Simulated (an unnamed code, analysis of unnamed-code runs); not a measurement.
# SrAl2S4 (Cccm), nudged elastic band: V_S hop (3.4 Å) (q = 0), part 4 of 4

Wanted: path and barrier of a jump of S in SrAl2S4 (Cccm) at charge 0. The case: V_S hop (3.4 Å), in a cell of 56 host atoms with 1 S taken out.

unnamed code; plane-wave PAW DFT, PBEsol; nudged elastic band between two relaxed defect structures.

So far, barrier forward (eV): step 4 (nudged elastic band, charge 0, PBEsol) 2.89; step 6 (barrier from single points, PBEsol, denser k-mesh) 2.91.

## (10) Single point at the top of the path, PBEsol

A single point at the top of the band gives the levels near the gap and the populations there.

This step: plane-wave PAW DFT, PBEsol; single point of a defect supercell on a structure of the PBEsol path.

q0.top.probe/input.yaml reads:

```yaml
crystal:
  lattice:
    - [0.0, 10.36681709, 10.41477452]
    - [5.91708563, 0.0, 10.41477452]
    - [5.91708563, 10.36681709, 0.0]
  atoms:
    - { symbol: Sr, position: [0.36834999, 0.88279386, 0.13469955] }
    - { symbol: Sr, position: [0.36217558, 0.88992566, 0.62054537] }
[... 1 atom line left out ...]
    - { symbol: Sr, position: [0.86324262, 0.36813029, 0.62601579] }
[... 1 atom line left out ...]
    - { symbol: Sr, position: [0.15954396, 0.62065236, 0.86592704] }
[... 5 atom lines left out ...]
    - { symbol: Al, position: [0.59445649, 0.29871758, 0.6436917] }
[... 1 atom line left out ...]
    - { symbol: Al, position: [0.3935777, 0.70945836, 0.86433187] }
[... 10 atom lines left out ...]
    - { symbol: S, position: [0.32069429, 0.69376184, 0.09262686] }
    - { symbol: S, position: [0.32400459, 0.68424682, 0.58422069] }
[... 1 atom line left out ...]
    - { symbol: S, position: [0.82338532, 0.1529005, 0.59619367] }
[... 1 atom line left out ...]
    - { symbol: S, position: [0.16592172, 0.85916745, 0.91109185] }
    - { symbol: S, position: [0.67605564, 0.30703803, 0.40996458] }
    - { symbol: S, position: [0.674548, 0.31925026, 0.91090115] }
[... 15 atom lines left out ...]
    - { symbol: S, position: [0.48502749, 0.51216728, 0.74886179] }
[... 6 atom lines left out ...]
    - { symbol: S, position: [0.92382118, 0.91040552, 0.84115466] }
basis:
  ecutwfc: 420
  xc_grid: 2
hamiltonian:
  xc: pbesol
kpoints:
  mp_grid: { grid: [1, 1, 1], shift: [0.25, 0.25, 0.25] }
scf:
  occupations: { method: fixed }
  max_iter: 120
output:
  forces: true
  eigenvalues: true
  eigenstates: { localisation: true }
  populations: true
  write_density: true
  write_potential: true
  volumetric_format: npy
  elf: true
checkpoint:
  write: "../q0.top.probe.run"
  compress: false
  write_wavefunctions: false
  write_every: 100000
```

Run with:

```console
$ dft run input.yaml --threads 4 --pin off --max-ram 7536MiB --backend cpu --events-out ev --progress --plain --runs-dir out
```

Numbers of over 12 decimals in the logs are rounded to 6 here.

What it wrote:

```text
[...]
Crystal: 55 atoms, lattice volume = 1277.713 Å³
Basis set: ecut = 420 eV, 24919 PW (Γ), exchange–correlation on 200×162×160 points (8 copies of the dense FFT grid, shifted against one another)
Bands: 212, of which v1, the nominal top of the filled ones, is band 157 counted from 1 (156 counted from 0)
Symmetry: 1 space group operations
[...]
k-points: 1
[...]
SCF iter   1: F=—  HF=-63838.665748 eV  |F-HF|=—  |Δ(HF+E_count)|=         —  Δρ=4.90e-3  dr2=8.85e-1  ethr=1.77e-3  ⟨swp⟩=6.0  Hψ=814  notcnv=0  defer=53
[...]
SCF iter   9: F=-63838.402997 eV  HF=-63838.402997 eV  |F-HF|=2.43e-8  |Δ(HF+E_count)|=   2.67e-7  Δρ=1.04e-6  dr2=3.04e-8  ethr=3.18e-11  ⟨swp⟩=28.0  Hψ=2451  notcnv=0
SCF 1 converged in 9 iterations: F = -63838.402997 eV  dr2 = 3.04e-8
[...]
SCF converged after 9 iterations
Free energy (F): -63838.402997 eV
[...]
atom  26  S     -0.00548268    -0.00532820    -0.00176560
  [... 1 atom left out ...]
  atom  28  S      0.00575272    -0.00035588    -0.00371007
  [... 1 atom left out ...]
  atom  30  S      0.00316293     0.00704240    -0.00309554
  atom  31  S      0.00678678     0.00406527    -0.00286709
  atom  32  S     -0.00541806    -0.00337495    -0.00005740
  [... 15 atoms left out ...]
  atom  48  S      0.00198022     0.01303905     0.00105040
  [... 7 atoms left out ...]
  max |Σ_I F_I| component: 2.35e-5 eV/Å
--- Band table (eV) ---
[...]
--- Löwdin populations: 55 sites ---
  site symbol       q [e]
     0     Sr      8.3152
     1     Sr      8.2988
  [... 3 atoms left out ...]
     5     Sr      8.3227
  [... 5 atoms left out ...]
    11     Al      2.8799
  [... 1 atom left out ...]
    13     Al      2.8213
  [... 10 atoms left out ...]
    24      S      6.5610
    25      S      6.5838
  [... 1 atom left out ...]
    27      S      6.5879
  [... 1 atom left out ...]
    29      S      6.5861
    30      S      6.5689
    31      S      6.5770
  [... 15 atoms left out ...]
    47      S      6.4689
  [... 7 atoms left out ...]
  spilling = 0.012690 (of n_electrons = 314.000000)
[key lines of the parts left out:]
Fermi energy:    6.399923 eV
```

It took 24 s on 4 threads of Arm Neoverse V1, shared host; peak memory 1.8 GiB; 93 s of CPU time.

Numbers from this step:

| Property | Result |
| --- | --- |
| free energy | -63838.4030 eV |

From eigenstates.tsv, first k-point; energies on the run's zero. The participation number counts the atoms that a state is spread over, of 55; bands count from 0.

| spin | band | energy (eV) | occupation | participation | largest share on | share |
| --- | --- | --- | --- | --- | --- | --- |
| both | 151 | 4.060 | 2.00 | 31.5 | S28 | 0.07 |
| both | 152 | 4.077 | 2.00 | 30.0 | S35 | 0.06 |
| both | 153 | 4.159 | 2.00 | 22.7 | S44 | 0.07 |
| both | 154 | 4.339 | 2.00 | 5.9 | S48 | 0.36 |
| both | 155 | 4.771 | 2.00 | 4.4 | S48 | 0.45 |
| both | 156 | 6.400 | 2.00 | 8.5 | Al12 | 0.24 |
| both | 157 | 7.406 | 0.00 | 12.6 | Al14 | 0.16 |
| both | 158 | 8.085 | 0.00 | 34.9 | Al12 | 0.06 |
| both | 159 | 8.254 | 0.00 | 32.0 | Sr4 | 0.08 |
| both | 160 | 8.313 | 0.00 | 46.6 | Sr5 | 0.04 |
| both | 161 | 8.363 | 0.00 | 43.5 | Sr2 | 0.04 |

Under PBEsol at one point at (¼, ¼, ¼), the highest filled state is spread over 8 of 55 atoms, and the lowest empty one, 1.01 eV above it, is spread over 13 of 55 atoms.

Valence electrons by atom (Löwdin), nearest atoms first, with the excess over far atoms of the same element, which can also hold differences between inequivalent host sites (the log counts sites from 0):

| atom | distance from the centre (Å) | electrons | excess |
| --- | --- | --- | --- |
| S48 | 0.19 | 6.469 | -0.099 |
| Al12 | 2.15 | 2.880 | 0.420 |
| Al14 | 2.19 | 2.821 | 0.361 |
| S28 | 3.46 | 6.588 | 0.020 |
| S32 | 3.48 | 6.577 | 0.009 |
| S26 | 3.55 | 6.584 | 0.016 |
| Sr6 | 3.57 | 8.323 | 0.006 |
| S30 | 3.57 | 6.586 | 0.018 |

ELF in the ac plane at fractional y = 0.501, through the centre, with atoms of S within 0.45 Å of it. It is the smooth field of the valence electrons, not physical close to the nuclei.

Values, 13 rows by 16 columns, each cell a mean:
```
0.11 0.32 0.08 0.06 0.03 0.06 0.13 0.04 0.05 0.15 0.06 0.05 0.36 0.58 0.30 0.14
0.06 0.16 0.11 0.32 0.14 0.22 0.68 0.59 0.16 0.10 0.11 0.04 0.57 0.84 0.80 0.31
0.26 0.26 0.09 0.22 0.32 0.14 0.72 0.68 0.71 0.21 0.04 0.01 0.22 0.73 0.81 0.52
0.41 0.75 0.68 0.21 0.05 0.04 0.40 0.63 0.57 0.64 0.09 0.07 0.10 0.13 0.38 0.35
0.28 0.80 0.85 0.68 0.08 0.05 0.08 0.37 0.79 0.75 0.22 0.05 0.23 0.09 0.13 0.07
0.10 0.36 0.71 0.60 0.10 0.05 0.14 0.05 0.13 0.30 0.12 0.02 0.04 0.08 0.36 0.17
0.13 0.17 0.13 0.14 0.15 0.27 0.14 0.08 0.03 0.05 0.01 0.08 0.35 0.26 0.22 0.20
0.08 0.17 0.11 0.10 0.50 0.80 0.67 0.19 0.04 0.09 0.06 0.11 0.65 0.79 0.54 0.15
0.12 0.08 0.11 0.34 0.28 0.83 0.84 0.51 0.16 0.08 0.04 0.03 0.48 0.84 0.85 0.44
0.37 0.57 0.34 0.11 0.06 0.43 0.69 0.47 0.38 0.57 0.33 0.03 0.08 0.42 0.67 0.48
0.38 0.81 0.83 0.49 0.03 0.04 0.16 0.24 0.44 0.81 0.81 0.27 0.27 0.10 0.12 0.17
0.13 0.60 0.83 0.74 0.19 0.05 0.09 0.05 0.22 0.75 0.84 0.61 0.13 0.14 0.17 0.09
0.11 0.18 0.39 0.53 0.17 0.01 0.07 0.05 0.07 0.20 0.46 0.34 0.08 0.07 0.20 0.20
```
Columns run along a (14.7 Å), rows up along c (11.9 Å). Atoms in or near the plane, at fractional coordinates: S at (0.49, 0.75).

Electrostatic potential energy in the ac plane at fractional y = 0.501, through the centre, with atoms of S within 0.45 Å of it. With pseudopotentials it is smooth inside the atoms' cores, unlike the true potential.

Values in eV, 13 rows by 16 columns, each cell a mean:
```
  9   8   6   6   9  10  11  11  10  10  10  10   8   6   7   8
  8   9   5   0   4   9   8   8  10  10  10  10   9  -3  -1   5
  6   9   8   2   1   7   3  -9   1  10   8   7   8   5  -1   3
  5   2   6   8   6   7   8  -6 -10   5   8   5   4   8   9   7
  5  -2  -7   7   9   9  10   8   1   6   9   6   1   4   9   9
  8   7   3   7  10  10  10  10  11  11  10   9   6   5   7   9
  9   8   7   8   9   9   9  10  10  11  11  10   9   7   8   8
  9   7   3   4   7   1   4   6   9  10  10  10   8   1   5   7
  8   9   4   0   5  -2  -5   2   7  10   9   9   9  -1  -4   3
  5   7   8   5   5   8   5   5   6   7   8   6   6   8   5   5
  4  -3  -2   8   8   9  10   7   3  -3   0   5   1   4   9   8
  7   3  -4   6  10  10  10   9   5   2  -4   5   4   2   7   9
  9   8   7   8  10  11  11  10   9   8   8   8   8   7   7   8
```
Columns run along a (14.7 Å; values clipped at the 3rd and 97th percentile), rows up along c (11.9 Å). Atoms in or near the plane, at fractional coordinates: S at (0.49, 0.75).

Valence density in the ac plane at fractional y = 0.501, through the centre, with atoms of S within 0.45 Å of it. It is the smooth field of the valence electrons, not physical close to the nuclei.

Values in units of 1e-1 e/Å³, 13 rows by 16 columns, each cell a mean:
```
1.0 1.2 0.9 0.6 0.2 0.2 0.3 0.3 0.4 0.4 0.3 0.4 1.4 2.5 1.4 0.9
0.6 0.7 1.1 2.1 0.9 0.5 1.9 2.3 0.7 0.4 0.2 0.2 1.4 6.7 5.9 1.5
1.4 1.0 0.5 1.4 1.6 0.7 4.0 9.2 5.4 0.7 0.2 0.2 0.4 3.1 6.3 3.1
2.6 5.1 2.9 0.5 0.4 0.4 1.6 7.3 8.9 2.9 0.3 0.5 0.7 0.6 1.3 1.7
1.4 6.3 8.4 2.1 0.2 0.2 0.4 1.7 5.4 2.9 0.4 0.4 1.4 1.1 0.7 0.6
0.7 1.6 4.0 2.4 0.4 0.2 0.4 0.4 0.5 0.6 0.2 0.1 0.5 1.0 1.4 1.0
1.0 0.9 0.8 0.9 0.9 0.9 0.6 0.5 0.4 0.2 0.1 0.2 0.8 1.1 1.0 1.2
0.7 1.0 1.4 1.0 2.0 5.1 3.1 0.8 0.4 0.3 0.1 0.2 1.7 4.9 2.9 0.9
0.8 0.6 1.2 2.1 1.6 6.2 7.7 2.5 0.8 0.4 0.2 0.1 0.9 5.8 7.5 2.3
2.2 2.5 1.2 0.7 0.6 1.4 3.6 2.7 2.1 2.3 0.9 0.4 0.4 1.3 3.5 2.7
2.2 7.0 6.2 1.1 0.2 0.2 0.6 1.0 2.4 6.8 5.5 1.4 1.6 1.0 0.7 0.9
0.8 3.5 7.1 2.7 0.3 0.1 0.3 0.4 1.0 4.0 6.9 2.7 1.2 1.6 1.1 0.7
0.9 0.9 1.6 1.4 0.3 0.1 0.2 0.4 0.5 0.8 1.6 1.4 0.7 0.7 1.1 1.2
```
Columns run along a (14.7 Å), rows up along c (11.9 Å). Atoms in or near the plane, at fractional coordinates: S at (0.49, 0.75).

The distance between the highest filled and the lowest empty level goes from 2.60 eV at the start to 1.01 eV at the top.

## (11) Outcome

```yaml
barrier_forward: 2.89 eV
barrier_backward: 2.89 eV
end_less_start: 0.00 eV
hop_length: 3.67 Å
band_iterations_as_the_log_counts_them: 15
barrier_from_single_points_pbesol_denser_k_mesh: 2.91 eV
```

What this shows: The top of the band lies 2.89 eV above the start and 2.89 eV above the end, which are alike in energy and neighbours. With an assumed prefactor of 1e13 per second it gives one hop a second along this one path at about 1120 K; whether such hops link up through the crystal wasn't checked. At the top S48 stands 2.17 Å from its nearest Al, 0.14 Å closer than at the start. The order of the top as a saddle was not checked for all atoms, so a bent path could be lower. Keep in mind: one k-point off the zone centre stands for the whole zone.

[Logs are printed without paths, hosts, clocks, repeated set-up lines and the standing remarks that a program may print on its own settings, such as how far it seeks lower states.]

[Hosts, paths, dates, database ids (printed as entryN), source tags and the programs' standing remarks are cut or masked in the printed files.]
